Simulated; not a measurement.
## Moving the knobs of a GW run on HfNCl (layers cut from the bulk crystal)

Aim: change settings of a G0W0 run on HfNCl (layers cut from the bulk crystal) and see what moves.

Program: an electronic-structure code. Level of theory: G0W0 on PBE, plane waves, PAW; PAW set soft_1. Results are calculated unless marked as measured.

## Step 1: Set-up

The cell holds 6 atoms: 2 Cl, 2 Hf and 2 N. Cell: a = 3.575 Å, b = 3.575 Å, c = 35.700 Å, α = 90.0°, β = 90.0°, γ = 120.0°. It derives from HfNCl. Vacuum lies along c.

The structure was relaxed with PBE-D3(BJ). The runs that relaxed it are not among those shown. Spin-orbit coupling is left out unless a step names it. The Coulomb interaction is cut off across the vacuum.

## Step 2: The base run: 6×6×1 mesh, 218 empty bands, screening to 39 eV, PAW set soft_1 files

Now the one-shot GW correction: screening in the RPA, then the self-energy of the levels asked for. This step takes PAW set soft_1 files.

Input file input.yaml:

```yaml
crystal:
  lattice:
    - [3.5745666342, 0.0, 0.0]
    - [-1.7872833171, 3.0956655128, 0.0]
    - [0.0, 0.0, 35.7]
  atoms:
    - { symbol: Cl, position: [0.6085988833, 0.3914011167, 0.4126051116] }
    - { symbol: Hf, position: [0.9419322167, 0.0580677833, 0.4633982481] }
    - { symbol: "N", position: [0.27526555, 0.72473445, 0.4759285467] }
    - { symbol: "N", position: [0.9419322167, 0.0580677833, 0.5240714533] }
    - { symbol: Hf, position: [0.27526555, 0.72473445, 0.5366017519] }
    - { symbol: Cl, position: [0.6085988833, 0.3914011167, 0.5873948884] }
  periodic: [true, true, false]
kpoints:
  mp_grid: { grid: [6, 6, 1] }
hamiltonian:
  xc: pbe
  pseudopotentials: { kind: paw, paw: { folder: soft_1 } }
scf:
  occupations: { method: fixed }
gw:
  n_empty_bands: 218
  ecut_chi: 39.0
  qp_bands: [v2, c2]
  qp_kpoints: band_edges
  screening: { model: contour_deformation }
```

The run is started by

```sh
$ dft run input.yaml --threads 4 --pin off --max-ram 17510MiB --backend cpu --events-out ev --progress --plain --runs-dir out
```

Numbers of over 12 decimals in the logs are rounded to 6 here.

What it wrote:

```text
Engine: dft, aarch64-unknown-linux-gnu
Pseudopotentials: kind: paw
Pseudopotential: Cl, paw, valence charge 7, recommended cutoff 420 eV (normal), soft_1/Cl.paw
Pseudopotential: Hf, paw, valence charge 26, recommended cutoff 420 eV (normal), soft_1/Hf.paw
Pseudopotential: N, paw, valence charge 5, recommended cutoff 420 eV (normal), soft_1/N.paw
Functional definition: PBE
  parameter kappa = 0.804
  parameter beta = 0.066725
  exchange = pbe_x(kappa = kappa, mu = beta*pi^2/3)
  correlation = pbe_c(beta = beta)
Crystal: 6 atoms, lattice volume = 395.044 Å³
Basis set: ecut = 420 eV, 7613 PW (Γ)
Bands: 46, of which v1, the nominal top of the filled ones, is band 38 counted from 1 (37 counted from 0)
Symmetry: 12 space group operations
Space group: P-3m1 (ITA 164), of the structure as read, at distance tolerance 7.3e-5 Å
k-points: 7 of 36
Non-local potential: Cl, projectors of the file, l = 0: 2, l = 1: 2, l = 2: 1
Non-local potential: Hf, projectors of the file, l = 0: 3, l = 1: 2, l = 2: 2, l = 3: 3
Non-local potential: N, projectors of the file, l = 0: 2, l = 1: 2, l = 2: 1
PAW form: soft (Blöchl's): semilocal exchange-correlation on the pseudo side does not see the compensation charge
PAW one-centre angular grid: Cl, 110 points (default); XC on 64 Gauss nodes
PAW one-centre angular grid: Hf, 590 points (default); XC on 64 Gauss nodes
PAW one-centre angular grid: N, 110 points (default); XC on 64 Gauss nodes
Initial density: superposition of atomic densities (neutral atoms: chi_scale 0, normalization atom)
Initial wavefunctions: pseudopotential atomic-orbital guess
Functional: x = pbe(κ = 0.804, μ = 0.219515), c = pbe(β = 0.066725)
SCF iter   1: F=—  HF=-34389.671018 eV  |F-HF|=—  |Δ(HF+E_count)|=         —  Δρ=7.15e-2  dr2=2.80e1  ethr=3.10e-3  ⟨swp⟩=6.7  Hψ=1547  notcnv=0  defer=41
preconditioner: auto → Resta (q_TF=auto, 2.073 Å⁻¹)  ε∞=1.9  [insulator: Δε(μ)=2.886 eV  Ē_g=16.730 eV  n_scr=52 (ndim 8)  ℏωp=15.9 eV  f_vac=0.739  ε∞_Penn≈1.9  vacuum switching on, ρ_ref=2.0e-2 e/Å³]
SCF iter   2: F=—  HF=-34383.666235 eV  |F-HF|=—  |Δ(HF+E_count)|=    6.00e0  Δρ=4.18e-2  dr2=6.17e0  ethr=3.10e-3  ⟨swp⟩=5.0  Hψ=934  notcnv=0  defer=42
SCF iter   3: F=—  HF=-34382.369668 eV  |F-HF|=—  |Δ(HF+E_count)|=    1.30e0  Δρ=1.14e-2  dr2=3.89e-1  ethr=3.10e-3  ⟨swp⟩=3.9  Hψ=790  notcnv=0  defer=42
SCF iter   4: F=—  HF=-34382.349656 eV  |F-HF|=—  |Δ(HF+E_count)|=   2.00e-2  Δρ=3.59e-3  dr2=1.00e-1  ethr=5.12e-4  ⟨swp⟩=4.0  Hψ=707  notcnv=0  defer=42
SCF iter   5: F=—  HF=-34382.334797 eV  |F-HF|=—  |Δ(HF+E_count)|=   1.49e-2  Δρ=1.11e-3  dr2=7.31e-3  ethr=1.32e-4  ⟨swp⟩=4.4  Hψ=614  notcnv=0  defer=42
[...]
SCF 1 converged in 10 iterations: F = -34382.333239 eV  dr2 = 6.43e-8
[...]
NSCF: frozen V_eff on 7 k-points
G₀W₀ screening: q 1/7
[... further progress lines ...]
SCF converged after 10 iterations
Free energy (F): -34382.333239 eV
Harris-Foulkes:  -34382.333239 eV  (|F-HF|=3.43e-8)
Internal energy: -34382.333239 eV  (E = F + TS)
E sigma→0 (E₀):  -34382.333239 eV
Fermi energy:    -6.706743 eV
--- Per-component energies (eV) ---
  E_band       = -1586.208971
  E_kinetic    = 1377.308577
  E_local      = -338379.101887  (includes V_loc(G=0)·N_el)
  E_nonlocal   = 256.054552
  E_hartree    = 168111.060320
  E_xc         = -867.722647
  E_vxc        = -894.477669  (∫ρ·V_xc dr)
  E_paw        = -16971.248340  (= ΣΔE_a)
  E_vpaw       = -168.099965  (= ΣTr[D̂ρ^β])
  E_aug_tail   = 0.002032  (compensation charges beyond the density's cutoff)
  E_ewald      = 152091.314154
  E_smearing   = -0.000000  (= −TS)
  E_closure    = -0.000000  (closes the sum)
  Σ components = -34382.333239   (vs F -34382.333239, Δ=0.00e0)
--- Band table (eV; the first three rows and the last of 7) ---
  k-point 0: bands = [... 34 lower, -7.9931, -7.9463, -7.9463, -6.7067, -3.1974, -3.1974, -2.7174, -2.0833, ... 4 higher]
  k-point 1: bands = [... 34 lower, -8.3624, -8.3297, -7.9855, -6.8453, -3.0338, -3.0185, -2.4751, -1.8678, ... 4 higher]
  k-point 2: bands = [... 34 lower, -8.6345, -8.1818, -7.8216, -7.2130, -2.6826, -2.6551, -2.0884, -1.4986, ... 4 higher]
  k-point 6: bands = [... 34 lower, -8.8953, -7.9924, -7.9924, -6.8753, -4.3360, -3.1445, -1.3778, -1.3778, ... 4 higher]
  ° read free of the cell's end (the report's vacuum.weakly_bound_levels)
--- G₀W₀: contour deformation, 6 samples at zero and on the imaginary axis and 2 off it, 36 q-points, 218 empty bands' worth ---
  eigenvalues of the whole cell's RPA ε∞ on this k-mesh (on a slab, of 1 + 4πα/V) = 1.1924, 2.1804, 2.1804; static W/v taken at q = 0 is 0.610798
  gw.qp_kpoints: band_edges: 7 of 7 stored k-points solved, in 1 pass; an edge of the gap read off the rows below is read off those points alone
    ik  band        ε_KS         Σx   Σc(E_QP)       V_xc       Z   E_QP_lin       E_QP  E_QP is
     0    37     -7.9463   -21.7507     3.2126   -17.7788  0.7823    -8.7145    -8.7057  root
     0    38     -6.7067   -20.9111     2.8542   -17.9002  0.7845    -6.8637    -6.8634  root
     0    39     -3.1974   -11.0325    -4.2333   -16.6016  0.8033    -1.8352    -1.8617  root
     0    40     -3.1974   -11.0325    -4.2333   -16.6016  0.8033    -1.8352    -1.8617  root
     1    37     -7.9855   -21.6161     3.2088   -17.7479  0.7802    -8.6515    -8.6449  root
     1    38     -6.8453   -21.1941     2.9138   -18.0697  0.7831    -7.0564    -7.0558  root
     1    39     -3.0338   -11.0316    -3.9518   -16.2943  0.8049    -1.6985    -1.7230  root
     1    40     -3.0185   -11.4412    -4.1696   -16.9657  0.8014    -1.6358    -1.6637  root
[...]
6    37     -7.9924   -21.6172     3.3893   -17.9082  0.7703    -8.3138    -8.3122  root
     6    38     -6.8753   -22.3422     3.3239   -18.9496  0.7808    -6.9441    -6.9440  root
     6    39     -4.3360   -11.7482    -3.2941   -16.2631  0.8100    -3.0984    -3.1152  root
     6    40     -3.1445   -11.1111    -4.0117   -16.3974  0.8048    -1.8462    -1.8698  root
```

The job ended after 62 s (4 threads of Arm Neoverse V2, shared host; peak memory 1.7 GiB).

In the SCF lines HF is the Harris–Foulkes energy and dr2 the Hartree energy of the density residual, in eV; the loop may stop once dr2 is under the threshold and the program's other checks hold. Hψ counts applications of the Hamiltonian.

This step gave:

```
bands summed                                 : 256
plane waves in the screening matrix          : 211
q-points in the mesh                         : 36
G0W0 gap on the mesh                         : 3.748 eV
k of the valence top                         : 0, 0, 0
k of the conduction bottom                   : 0.3333, 0.3333, 0
starting gap on the mesh                     : 2.371 eV
Z at the valence top                         : 0.7845
Z at the conduction bottom                   : 0.8100
least direct G0W0 gap on the computed points : 3.829 eV
```

The gap on the mesh goes from 2.37 eV to 3.75 eV, a correction of +1.38 eV. Between the two edge states, bare exchange in place of the xc potential would open the gap by 7.53 eV, and correlation takes back 6.15 eV.

## Step 3: Variant: frequency model

input.yaml: that of step 2 with these lines changed.

```diff
@@ -25,2 +25,2 @@
   qp_kpoints: band_edges
-  screening: { model: contour_deformation }
+  screening: { model: godby_needs }
```

What it wrote:

```text
[...]
Crystal: 6 atoms, lattice volume = 395.044 Å³
Basis set: ecut = 420 eV, 7613 PW (Γ)
Bands: 46, of which v1, the nominal top of the filled ones, is band 38 counted from 1 (37 counted from 0)
Symmetry: 12 space group operations
[...]
k-points: 7 of 36
[...]
SCF iter   1: F=—  HF=-34389.671018 eV  |F-HF|=—  |Δ(HF+E_count)|=         —  Δρ=7.15e-2  dr2=2.80e1  ethr=3.10e-3  ⟨swp⟩=6.7  Hψ=1547  notcnv=0  defer=41
[...]
SCF iter  10: F=-34382.333239 eV  HF=-34382.333239 eV  |F-HF|=3.43e-8  |Δ(HF+E_count)|=   2.71e-7  Δρ=4.96e-6  dr2=6.43e-8  ethr=1.32e-10  ⟨swp⟩=21.3  Hψ=2469  notcnv=0
SCF 1 converged in 10 iterations: F = -34382.333239 eV  dr2 = 6.43e-8
[...]
NSCF: frozen V_eff on 7 k-points
G₀W₀ screening: q 1/7
[... further progress lines ...]
SCF converged after 10 iterations
Free energy (F): -34382.333239 eV
[...]
Internal energy: -34382.333239 eV  (E = F + TS)
E sigma→0 (E₀):  -34382.333239 eV
Fermi energy:    -6.706743 eV
[...]
--- Band table (eV; the first three rows and the last of 7) ---
  k-point 0: bands = [... 34 lower, -7.9931, -7.9463, -7.9463, -6.7067, -3.1974, -3.1974, -2.7174, -2.0833, ... 4 higher]
  k-point 1: bands = [... 34 lower, -8.3624, -8.3297, -7.9855, -6.8453, -3.0338, -3.0185, -2.4751, -1.8678, ... 4 higher]
  k-point 2: bands = [... 34 lower, -8.6345, -8.1818, -7.8216, -7.2130, -2.6826, -2.6551, -2.0884, -1.4986, ... 4 higher]
  k-point 6: bands = [... 34 lower, -8.8953, -7.9924, -7.9924, -6.8753, -4.3360, -3.1445, -1.3778, -1.3778, ... 4 higher]
  ° read free of the cell's end (the report's vacuum.weakly_bound_levels)
--- G₀W₀: ω_p = 39.2032 eV, 36 q-points, 218 empty bands' worth ---
[...]
GN-PPA: 488350/1708765 pairs with Re ω̃² < 0 across q-mesh
[...]
0    37     -7.9463   -21.7507     3.1818   -17.7788  0.8156    -8.7408    -8.7364  root
     0    38     -6.7067   -20.9111     2.8498   -17.9002  0.8182    -6.8680    -6.8679  root
     0    39     -3.1974   -11.0325    -4.2123   -16.6016  0.8399    -1.8312    -1.8407  root
     0    40     -3.1974   -11.0325    -4.2123   -16.6016  0.8399    -1.8312    -1.8407  root
     1    37     -7.9855   -21.6161     3.1750   -17.7479  0.8145    -8.6813    -8.6787  root
     1    38     -6.8453   -21.1941     2.9031   -18.0697  0.8172    -7.0667    -7.0664  root
     1    39     -3.0338   -11.0316    -3.9276   -16.2943  0.8399    -1.6894    -1.6987  root
     1    40     -3.0185   -11.4412    -4.1386   -16.9657  0.8388    -1.6230    -1.6327  root
[...]
6    37     -7.9924   -21.6172     3.3445   -17.9082  0.8148    -8.3586    -8.3569  root
     6    38     -6.8753   -22.3422     3.3251   -18.9496  0.8145    -6.9429    -6.9428  root
     6    39     -4.3360   -11.7482    -3.2988   -16.2631  0.8394    -3.1136    -3.1199  root
     6    40     -3.1445   -11.1111    -3.9964   -16.3974  0.8394    -1.8453    -1.8545  root
```

Elapsed: 75 s, on 4 threads; peak memory 1.7 GiB.

The G0W0 gap on the mesh is 3.748 eV.

Against the base:

```csv
setting,base,variant
frequency model,contour deformation,plasmon pole
```

```
                                    quantity  variant   base
                    starting gap on the mesh    2.371  2.371
                        G0W0 gap on the mesh    3.748  3.748
least direct G0W0 gap on the computed points    3.823  3.829
                        Z at the valence top    0.818  0.784
                  Z at the conduction bottom    0.839  0.810
```

## Step 4: Outcome

```json
{
 "base": "3.75 eV, 62 s",
 "frequency model": "3.75 eV, 75 s"
}
```

What this shows: Frequency model: the gap moves by −0.0002 eV. All runs here use a coarse mesh and modest cutoffs; they test settings and are not final values. Mesh or cutoff lie under what a gap needs, so these runs test behaviour and cost; their gaps are not to be quoted. The mesh in the plane is coarse for a sheet; gap and any exciton binding can still move on denser ones. The many-body steps are scalar-relativistic: spin-orbit coupling is not in them.

[Paths, hosts, dates, memory and timing lines, banners, echoed tables and standing remarks are left out of the program output.]

[Logs are printed without paths, hosts, clocks, repeated set-up lines and the standing remarks that a program may print on its own settings, such as how far it seeks lower states.]

[Runs of the session that timed out or met a known fault of the program may be left out.]

[Cells called generated may have been cut or substituted from an entry of the Crystallography Open Database or the Materials Project.]

[Hosts, paths, dates, database ids (printed as entryN), source tags and the programs' standing remarks are cut or masked in the printed files.]
